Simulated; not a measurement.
Planning a GW calculation on CdGa2Se4 (I-4).

The structure is tetragonal, space group I-4 (No. 82). The conventional cell has a = 5.743 Å, b = 5.743 Å, c = 10.730 Å, α = 90.00°, β = 90.00°, γ = 90.00°. Cd has 4 Se at 2.62 Å nearest. Nearest to Ga lie 4 Se at 2.41 Å. Se has 2 Ga at 2.41 Å and 1 Cd at 2.62 Å nearest. Farther neighbours and most contacts between anions are not listed.

```xyz
7
Lattice="-2.8715 2.8715 5.3650 2.8715 -2.8715 5.3650 2.8715 2.8715 -5.3650" Properties=species:S:1:pos:R:3 pbc="T T T"
Cd    0.0000    0.0000    0.0000
Ga    0.0000    2.8715    2.6825
Ga    0.0000    0.0000    5.3650
Se    1.5736    1.4823    1.4884
Se   -1.3892    1.2979    3.8766
Se    1.2979    1.3892    6.8534
Se    4.2607    1.5736   -1.4884
```

Geometry: measured cell, ions relaxed with LDA. The runs that relaxed it are not among those shown.

Runs so far (start LDA, PAW set soft_1 files, 4×4×4 mesh). Times are wall times on 1 × NVIDIA GB200 (shared by 2 runs) with 24 threads of Arm Neoverse V2, shared host, good to a factor of about two.

```
bands summed  cutoff (eV)  gap on the mesh (eV)   time
         214           54                 2.283  8.5 s
         505          108                 2.346   26 s
```

What should the next rung give, with 1025 bands and screening to 180 eV, and where is the limit?

The error falls about as one over the bands when the cutoff rises with them. A line through the two highest rungs given predicts 2.370 eV; the run gave 2.353 eV, a miss of 0.017 eV, so the law fails here: the steps don't follow it yet. The two highest rungs put the limit near 2.359 eV, the pair below near 2.393 eV; neither can be trusted until a further rung is run.

Gaps are over the mesh's points; an edge off the mesh would be missed. Limits: not at the basis limit; no spin-orbit coupling.

[Paths, hosts, dates, memory and timing lines, banners, echoed tables and standing remarks are left out of the program output.]

[Logs are printed without paths, hosts, clocks, repeated set-up lines and the standing remarks that a program may print on its own settings, such as how far it seeks lower states.]

[Runs of the session that timed out or met a known fault of the program may be left out.]

[Cells called generated may have been cut or substituted from an entry of the Crystallography Open Database or the Materials Project.]

[Hosts, paths, dates, database ids (printed as entryN), source tags and the programs' standing remarks are cut or masked in the printed files.]
